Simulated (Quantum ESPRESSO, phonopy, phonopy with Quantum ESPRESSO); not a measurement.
# Grüneisen parameters and expansion of CaF2 (Fm-3m), part 8 of 8

Wanted: mode Grüneisen parameters of CaF2 and a free-energy fit over volumes.

Experimental results on record:
- heat capacity C_P per formula unit 68.7 J/mol/K near room temperature (given in “High-Throughput Prediction of Finite-Temperature Properties using the Quasi-Harmonic Approximation”, 2016, arXiv:1603.06924)

Quantum ESPRESSO 7.5; DFT LDA, scalar-relativistic, plane waves, GBRV ultrasoft pseudopotentials.

So far. Step 21 (Self-consistent run, V/V0 0.97): The run ends at a pressure of 3.31 GPa. Step 22 (Born charges and dielectric tensor): The Born charges sum to zero within 0.0011 e; the rest is removed before use. Acoustic frequencies in this log differ from zero by the error of the sum rule, which ph.x does not impose.

### 24. Lattice dynamics at this volume, V/V0 0.97

This step: DFT LDA, scalar-relativistic, plane waves, GBRV ultrasoft pseudopotentials (phonopy with Quantum ESPRESSO 4.10.0 / 7.5).

Elapsed: 2.2 min, on 8 threads of Arm Neoverse V1, shared host.

Phonopy, LO-TO term from ph.x's tensors. The phonon branches at the labelled points (cm⁻¹):

```tsv
point	branch 1	branch 2	branch 3	branch 4	branch 5	branch 6	branch 7	branch 8	branch 9
Γ	0	0	0	301	301	356	356	356	505
halfway	123	123	221	269	269	284	369	369	477
X	176	204	204	219	219	348	372	372	421
halfway	181	202	222	224	227	339	370	370	417
U	191	194	240	244	261	319	363	364	405
jump to K	191	194	240	244	261	319	363	364	405
halfway	133	136	217	266	315	324	338	363	449
Γ	0	0	0	301	301	356	356	356	505
halfway	108	108	187	302	302	344	344	344	462
L	148	148	299	311	311	326	326	361	365
halfway	175	201	236	265	315	320	324	378	387
W	197	207	223	265	265	323	323	392	394
halfway	185	213	215	224	246	332	358	377	412
X	176	204	204	219	219	348	372	372	421
```

The phonon branches as a text plot (rows in cm⁻¹):

```
    494 |*****                     ********
    473 |     ****               **        *
    452 |         *             *           *
    431 |          ***        **             **
    410 |             *****                    *            *****
    389 |                  ***                  *    ********
    368 | *************************              ******      ****
    347 |****        ***   ***  *****************           * ***
    326 |          **   ***   *****            ***************
    305 |**  *    *        *****************************
    284 |  *****           ***   ****           * ****  *
    263 |     ****        **  ***              *    *********
    242 |       ***      *****                        *     ***
    221 |     **  *******       *            **        **********
    200 |          ***********                        * ***** ***
    179 |    *    ******** ***   **         *        ***     ****
    158 |       **            **                 *****
    137 |                       *          *   **
    116 |  ** **                 ****       ***
     95 |    *                   **      ***
     74 |  **                      **
     53 | *                          *  ***
     32 | *                          *  *
     11 |*                            **
         Γ           X  U|K            Γ         L        W     X
```

No mode is imaginary beyond numerical noise along the path. The highest zone-centre mode (no LO–TO term) moved by +5.1 % for a volume change of -3.0 %.

The time given is that of the 2 pw.x runs on displaced cells behind this step.

### 25. Self-consistent run, V/V0 1.05

A tight ground state at this cell gives the energy of this member; its pressure is the stress at this cutoff, which can carry an offset from the finite basis.

This step: DFT LDA, scalar-relativistic, plane waves, GBRV ultrasoft pseudopotentials (Quantum ESPRESSO 7.5).

System of this step: CaF2. The structure is cubic, space group Fm-3m (No. 225). Conventional cell: a = 5.413 Å, b = 5.413 Å, c = 5.413 Å, α = 90.00°, β = 90.00°, γ = 90.00°. Nearest to Ca lie 8 F at 2.34 Å. F has 4 Ca at 2.34 Å nearest. Farther neighbours and most contacts between anions are not listed.

Input file scf.in:

```
&control
   calculation = 'scf'
   prefix = 'x'
   outdir = './tmp'
   pseudo_dir = './pseudo'
   tprnfor = .true.
   tstress = .true.
/
&system
   ibrav = 0
   nat = 3
   ntyp = 2
   ecutwfc = 45.0
   ecutrho = 270.0
   occupations = 'fixed'
   nbnd = 14
/
&electrons
   conv_thr = 1.0d-12
   mixing_beta = 0.7
   electron_maxstep = 100
/
ATOMIC_SPECIES
 Ca     40.0780  Ca.upf
 F      18.9984  F.upf
CELL_PARAMETERS angstrom
     0.000000000    2.706694344    2.706694344
     2.706694344    0.000000000    2.706694344
     2.706694344    2.706694344    0.000000000
ATOMIC_POSITIONS crystal
 Ca     0.000000000   0.000000000   0.000000000
 F      0.250000000   0.250000000   0.250000000
 F      0.750000000   0.750000000   0.750000000
K_POINTS automatic
 8 8 8 0 0 0
```

The run is started by

```console
> OMP_NUM_THREADS=1 mpirun -n 8 pw.x -nk 8 -in scf.in > scf.out
```

The program printed:

```text
[banner, memory and clock lines left out]
Program PWSCF v.7.5

     Message from routine setup:
     using ibrav=0 with symmetry is DISCOURAGED, use correct ibrav instead

     G-vector sticks info

     bravais-lattice index     =            0
     lattice parameter (alat)  =       7.2336  a.u.
     unit-cell volume          =     267.6358 (a.u.)^3
     number of atoms/cell      =            3
     number of atomic types    =            2
     number of electrons       =        24.00
[...]
atom    3 type  2   force =    -0.00000000   -0.00000000    0.00000000

     Total force =     0.000000     Total SCF correction =     0.000000

     Computing stress (Cartesian axis) and pressure

          total   stress  (Ry/bohr**3)                   (kbar)     P=      -44.43
[...]
-0.00000000  -0.00030205  -0.00000000           -0.00      -44.43       -0.00
  -0.00000000  -0.00000000  -0.00030205           -0.00       -0.00      -44.43

     XML data file, charge density, pseudopotentials, collected wavefunctions
[key lines of the parts left out:]
!    total energy              =    -172.59239887 Ry
convergence has been achieved in  12 iterations
```

The job ended after 2.6 s (8 MPI ranks).

The run ends at a pressure of -4.44 GPa.

### 26. Zone-centre response

In a polar crystal the Born charges and ε∞ give the long-range dipole term that a finite supercell misses. They are those of this k-mesh and were not tested on a denser one; where the gap is small they converge slowly, and the LO modes with them.

Input file ph.in:

```
phonons
&inputph
   prefix = 'x'
   outdir = './tmp'
   fildyn = 'x.dyn'
   tr2_ph = 1.0d-18
   epsil = .true.
/
0.000000000 0.000000000 0.000000000
```

scf.in is that of step 25.

The run is started by

```console
> OMP_NUM_THREADS=1 mpirun -n 8 ph.x -nk 8 -in ph.in > ph.out
```

The program printed:

```text
[banner, memory and clock lines left out]
Program PHONON v.7.5

     ./tmp/x.save/

     IMPORTANT: XC functional enforced from input :
     Exchange-correlation= PZ
                           (   1   1   0   0   0   0   0)
     Any further DFT definition will be discarded
     Please, verify this is what you really want

     G-vector sticks info

     Check: negative core charge=   -0.000002
     Reading collected, re-writing distributed wavefunctions in ./tmp/

     Number and degeneracy of irreps per q-point
       N         xq(1)         xq(2)         xq(3)   N irreps
[...]
freq (    1) =      -0.354145 [THz] =     -11.813010 [cm-1]
     freq (    2) =      -0.354145 [THz] =     -11.813010 [cm-1]
     freq (    3) =      -0.354145 [THz] =     -11.813010 [cm-1]
[...]
freq (    8) =       9.364548 [THz] =     312.367707 [cm-1]
     freq (    9) =       9.364548 [THz] =     312.367707 [cm-1]
 **************************************************************************

     Mode symmetry, O_h (m-3m)  point group:

     freq (   1-   3) =        -11.8  [cm-1]   --> T_1u G_15  G_4- I
     freq (   4-   6) =        243.7  [cm-1]   --> T_1u G_15  G_4- I
     freq (   7-   9) =        312.4  [cm-1]   --> T_2g G_25' G_5+ R
```

The job ended after 40 s (8 MPI ranks).

ε∞:

```
2.33 0.00 0.00
0.00 2.33 0.00
0.00 0.00 2.33
```

The Born charges sum to zero within 0.0011 e; the rest is removed before use. Acoustic frequencies in this log differ from zero by the error of the sum rule, which ph.x does not impose.

### 27. A displaced supercell

One atom (for the harmonic constants) or a pair of atoms (for the cubic ones) is moved by a few hundredths of an ångström; the forces on all atoms give a column of force constants. The threshold is tight because the forces are small.

System of this step: CaF2. Symmetry: Imm2, No. 44, orthorhombic system. Conventional cell: a = 7.656 Å, b = 10.827 Å, c = 7.656 Å, α = 90.00°, β = 90.00°, γ = 90.00°. Nearest to Ca lie 8 F at 2.33 to 2.36 Å. Nearest to Ca lie 8 F at 2.34 Å. Ca has 8 F at 2.34 Å nearest. Nearest to F lie 4 Ca at 2.33 to 2.34 Å. Farther neighbours and most contacts between anions are not listed.

Input file disp-00001.in:

```
&control
   calculation = 'scf'
   prefix = 'x'
   outdir = './tmp'
   pseudo_dir = './pseudo'
   tprnfor = .true.
   disk_io = 'none'
/
&system
   ibrav = 0
   nat = 24
   ntyp = 2
   ecutwfc = 45.0
   ecutrho = 270.0
   occupations = 'fixed'
   nbnd = 98
/
&electrons
   conv_thr = 1.0d-11
   mixing_beta = 0.7
   electron_maxstep = 100
/
ATOMIC_SPECIES
 Ca     40.0780  Ca.upf
 F      18.9984  F.upf
CELL_PARAMETERS angstrom
     0.000000000    5.413388688    5.413388688
     5.413388688    0.000000000    5.413388688
     5.413388688    5.413388688    0.000000000
ATOMIC_POSITIONS crystal
 Ca     0.002612437   0.000000000   0.000000000
 Ca     0.500000000   0.000000000   0.000000000
 Ca     0.000000000   0.500000000   0.000000000
 Ca     0.500000000   0.500000000   0.000000000
 Ca     0.000000000   0.000000000   0.500000000
 Ca     0.500000000   0.000000000   0.500000000
 Ca     0.000000000   0.500000000   0.500000000
 Ca     0.500000000   0.500000000   0.500000000
 F      0.125000000   0.125000000   0.125000000
 F      0.625000000   0.125000000   0.125000000
 F      0.125000000   0.625000000   0.125000000
 F      0.625000000   0.625000000   0.125000000
 F      0.125000000   0.125000000   0.625000000
 F      0.625000000   0.125000000   0.625000000
 F      0.125000000   0.625000000   0.625000000
 F      0.625000000   0.625000000   0.625000000
 F      0.375000000   0.375000000   0.375000000
 F      0.875000000   0.375000000   0.375000000
 F      0.375000000   0.875000000   0.375000000
 F      0.875000000   0.875000000   0.375000000
 F      0.375000000   0.375000000   0.875000000
 F      0.875000000   0.375000000   0.875000000
 F      0.375000000   0.875000000   0.875000000
 F      0.875000000   0.875000000   0.875000000
K_POINTS automatic
 3 3 3 0 0 0
```

The run is started by

```console
> OMP_NUM_THREADS=1 mpirun -n 4 pw.x -nk 4 -in disp-00001.in > disp-00001.out
```

The program printed:

```text
[banner, memory and clock lines left out]
Program PWSCF v.7.5

     Message from routine setup:
     using ibrav=0 with symmetry is DISCOURAGED, use correct ibrav instead

     G-vector sticks info

     bravais-lattice index     =            0
     lattice parameter (alat)  =      14.4672  a.u.
     unit-cell volume          =    2141.0866 (a.u.)^3
     number of atoms/cell      =           24
     number of atomic types    =            2
     number of electrons       =       192.00
[...]
atom    1 type  1   force =    -0.00000000   -0.00414862   -0.00414862
     atom    2 type  1   force =    -0.00000000    0.00155434    0.00155434
     atom    3 type  1   force =     0.00084001   -0.00055722    0.00071418
[...]
atom   23 type  2   force =    -0.00009927    0.00045598    0.00045598
     atom   24 type  2   force =     0.00001815    0.00036975    0.00036975

     Total force =     0.006942     Total SCF correction =     0.000001
     Message from routine punch:
     Nothing written, as per user request (disk_io='none')
[key lines of the parts left out:]
!    total energy              =   -1380.73909714 Ry
convergence has been achieved in  14 iterations
```

Elapsed: 1.8 min, on 4 MPI ranks.

### 28. Phonons, V/V0 1.05

This step: DFT LDA, scalar-relativistic, plane waves, GBRV ultrasoft pseudopotentials (phonopy with Quantum ESPRESSO 4.10.0 / 7.5).

Wall time 2.5 min (8 threads); 17 min of CPU time.

Phonopy, LO-TO term from ph.x's tensors. Phonon branches along the path, in cm⁻¹:

```tsv
point	branch 1	branch 2	branch 3	branch 4	branch 5	branch 6	branch 7	branch 8	branch 9
Γ	0	0	0	244	244	313	313	313	461
halfway	108	108	199	222	222	243	319	319	434
X	132	175	175	186	186	315	319	319	381
halfway	136	181	184	185	200	306	316	319	376
U	147	179	198	208	230	282	308	321	364
jump to K	147	179	198	208	230	282	308	321	364
halfway	120	127	187	224	265	273	286	322	410
Γ	0	0	0	244	244	313	313	313	461
halfway	102	102	158	248	248	298	298	304	423
L	142	142	240	267	267	268	268	327	344
halfway	162	184	193	224	259	274	281	342	345
W	152	165	196	251	251	265	265	346	352
halfway	140	172	191	206	206	298	305	328	372
X	132	175	175	186	186	315	319	319	381
```

The phonon branches as a text plot (rows in cm⁻¹):

```
    451 |*****                     ********
    432 |     **                 **        **
    413 |       ***             *            **
    394 |          **
    374 |            *****    **               *             ****
    355 |                 ****                  *      ******
    336 |                  *****                 ********  ***
    317 |******************     ***********     *             ***
    298 |  **      **  *** *     ****      *****             **
    278 |    *    *       * *****              ** ******   **
    259 |                  ********          ***************
    240 |*********         ***     **********   ******  ** **
    221 |     ****       **********            *    * **    *
    202 |     *******  ****                          **  ******
    182 |            ******     *            **      ****    ****
    163 |    *    ***      ***              *       **********
    144 |         ***  ****   ** **             *****     *****
    125 |       **   **         *          * ***               **
    106 |  ** **                 ****       *
     86 |    *                   **      ***
     67 |                          **
     48 | ***                        *  ***
     29 | *                          *  *
     10 |*                            **
         Γ           X  U|K            Γ         L        W     X
```

No mode is imaginary beyond numerical noise along the path. The highest zone-centre mode (no LO–TO term) moved by -7.8 % for a volume change of +5.0 %.

The time given is that of the 2 pw.x runs on displaced cells behind this step.

### 29. Mode Grüneisen parameters

This step: DFT LDA, scalar-relativistic, plane waves, GBRV ultrasoft pseudopotentials (phonopy 4.10.0).

This step gave:

```
share of modes with a negative Grüneisen parameter : 0
```

Mean Grüneisen, by row:

```tsv
T (K)	heat-capacity-weighted mean	root mean square
50	1.448	1.586
100	1.686	1.79
200	1.731	1.816
300	1.734	1.814
500	1.733	1.812
800	1.733	1.811
```

Mean mode Grueneisen parameter against wavenumber:

```tsv
wavenumber (cm⁻¹)	mean mode Grueneisen parameter
8	-
24	0.773
57	1.11
73	1.17
105	0.995
122	1.13
138	1.03
170	1.53
186	1.9
202	1.91
235	1.95
251	1.95
283	2.04
300	2.03
316	1.97
348	1.71
364	1.49
381	1.36
413	1.22
429	1.19
462	1.16
478	1.16
```

Volume series, by row:

```tsv
V/V0	V (Å³/atom)	pressure (GPa)	E - E0 (meV/atom)	gap (eV)	zero-point energy (meV/atom)	lowest on the path (cm⁻¹)	highest at Gamma without the LO-TO term (cm⁻¹)
0.97	12.21	3.308	3.928	7.546	52.9	0	356.4
0.985	12.4	1.58	0.976	7.45	51.55	0	347.7
1	12.59	-0.009	0	7.356	50.22	0	339.2
1.015	12.78	-1.471	0.848	7.264	48.93	0	331
1.03	12.97	-2.816	3.315	7.175	47.65	0	323
1.05	13.22	-4.443	8.949	7.06	46	0	312.7
```

Optical frequency at Gamma without the LO-TO term against V/V0:

```tsv
V/V0	mode 4 (cm⁻¹)	mode 7 (cm⁻¹)
0.9700	301	356
0.9850	290	348
1.0000	279	339
1.0150	268	331
1.0300	258	323
1.0500	244	313
```

Grüneisen at points, by row:

```tsv
point	branch	frequency (cm⁻¹)	mode Grüneisen parameter
Γ	4	278.9	2.57
Γ	6	339.2	1.64
Γ	9	487.4	1.15
X	1	159.6	3.51
X	2	198.2	1.07
X	4	202.1	2.71
X	6	334.8	1.23
X	7	350.8	1.96
X	9	405.3	1.28
U	1	174.4	3.12
U	2	189.1	0.96
U	3	223.6	2.38
U	4	230.8	1.9
U	5	250.7	1.45
U	6	303.3	1.6
U	7	340.9	2.07
U	8	345.9	1.61
U	9	388.7	1.37
K	1	174.4	3.12
K	2	189.1	0.96
K	3	223.6	2.38
K	4	230.8	1.9
K	5	250.7	1.45
K	6	303.3	1.6
K	7	340.9	2.07
K	8	345.9	1.61
K	9	388.7	1.37
L	1	146.3	0.49
L	3	276.2	2.71
L	4	294.1	1.82
L	6	302.5	2.47
L	8	349.7	1.4
L	9	354.5	0.6
W	1	179.8	3.1
W	2	191	2.8
W	3	213.7	1.5
W	4	259.3	0.69
W	6	300.2	2.44
W	8	374.2	1.65
W	9	376.2	1.37
```

### 30. Free-energy fit

This step gave:

| Quantity | Value |
| --- | --- |
| volume expansion coefficient at 300 K | 56.24 1e-6/K |
| isothermal bulk modulus at 300 K | 90.76 GPa |
| C_P at 300 K | 22.43 J/mol-atom/K |
| Grüneisen parameter at 300 K | 1.816 |

The energy (each curve on its own zero) by volume; values in meV/atom:

```tsv
volume (Å³/atom)	static	F at 0 K	F at 300 K	F at 900 K
12.213	3.93	7.29	9.83	19.6
12.402	0.98	2.98	4.59	10.7
12.590	0	0.68	1.31	3.58
12.779	0.85	0.23	-0.15	-1.76
12.968	3.32	1.42	-0.03	-5.61
13.220	8.95	5.41	2.46	-8.48
```

Phonopy-qha, vinet fit of F(V) at each temperature; no electronic free energy. Qha vinet, by row:

```tsv
T (K)	fitted volume (Å³/atom)	alpha_V (1e-6/K)	B_T (GPa)	C_P (J/mol-atom/K)	Grueneisen
75	12.74	12.73	97.54	5.442	1.725
100	12.74	21.75	97.08	9.228	1.744
125	12.75	29.86	96.47	12.54	1.766
150	12.76	36.45	95.76	15.18	1.78
175	12.78	41.67	95	17.22	1.789
200	12.79	45.8	94.2	18.8	1.796
225	12.8	49.14	93.36	20.03	1.802
250	12.82	51.89	92.51	21	1.807
275	12.84	54.22	91.64	21.79	1.812
300	12.86	56.24	90.76	22.43	1.816
325	12.87	58.02	89.87	22.97	1.821
350	12.89	59.64	88.97	23.43	1.827
375	12.91	61.13	88.06	23.82	1.832
400	12.93	62.53	87.15	24.17	1.837
425	12.95	63.86	86.23	24.48	1.843
450	12.97	65.14	85.3	24.77	1.848
475	12.99	66.38	84.36	25.02	1.854
500	13.02	67.6	83.42	25.27	1.86
525	13.04	68.8	82.47	25.49	1.866
550	13.06	70	81.52	25.71	1.872
575	13.08	71.2	80.56	25.92	1.879
```

The volume expansion coefficient, phonopy-qha, Vinet by temperature:

```tsv
temperature (K)	volume expansion coefficient, phonopy-qha, Vinet (1e-6/K)
75	12.7
100	21.8
125	29.9
150	36.5
175	41.7
200	45.8
225	49.1
250	51.9
275	54.2
300	56.2
325	58.0
350	59.6
375	61.1
400	62.5
425	63.9
450	65.1
475	66.4
500	67.6
525	68.8
550	70
575	71.2
```

The fit gives a volume expansion of 56.2 × 10⁻⁶/K at 300 K.

### 31. What came out

```yaml
volume_expansion_coefficient_at_300_k: 56.24 1e-6/K
isothermal_bulk_modulus_at_300_k: 90.76 GPa
c_p_at_300_k: 22.43 J/mol-atom/K
grueneisen_parameter_at_300_k: 1.816
mean_mode_grueneisen_parameter_at_300_k: 1.73
```

In words: Near room temperature CaF2 expands by 56.2 × 10⁻⁶/K in volume by LDA, with C_P = 22.4 J/(mol K) per mole of atoms and B_T = 90.8 GPa. The q-mesh is coarse, and the expansion can converge slowly with it. The table stops at 575 K because beyond it the fitted volume comes within 1 % of the largest computed cell, where the fit loses its support. C_P at room temperature is 90 % of the classical 3R an atom, so the stiffest modes are still partly frozen out. A measured heat capacity per formula unit near room temperature is 68.7 J/mol/K (arXiv:1603.06924); the calculated 67.3 J/mol/K differs by -2 %. The heat-capacity-weighted Grüneisen parameter goes from 1.45 at 50 K to 1.73 at 800 K. Weighting γ by the density of states and each mode's heat capacity at 300 K, modes below 160 cm⁻¹ give about 7 % of the sum of γC that drives the expansion, those up to 330 cm⁻¹ 72 % and the rest 22 %. Among the labelled points γ is largest for branch 1 at X (160 cm⁻¹, 3.5) and smallest for branch 1 at L (146 cm⁻¹, 0.49). The supercell is small: only its own wavevectors are exact, and branches between them are interpolated and can be misplaced.

[Logs are printed without paths, hosts, clocks, repeated set-up lines and the standing remarks that a program may print on its own settings, such as how far it seeks lower states.]

[Hosts, paths, dates, database ids (printed as entryN), source tags and the programs' standing remarks are cut or masked in the printed files.]

[A step with changed settings may run another functional than the one named; its input shows which.]

[Of the runs on displaced cells, only some may be shown.]
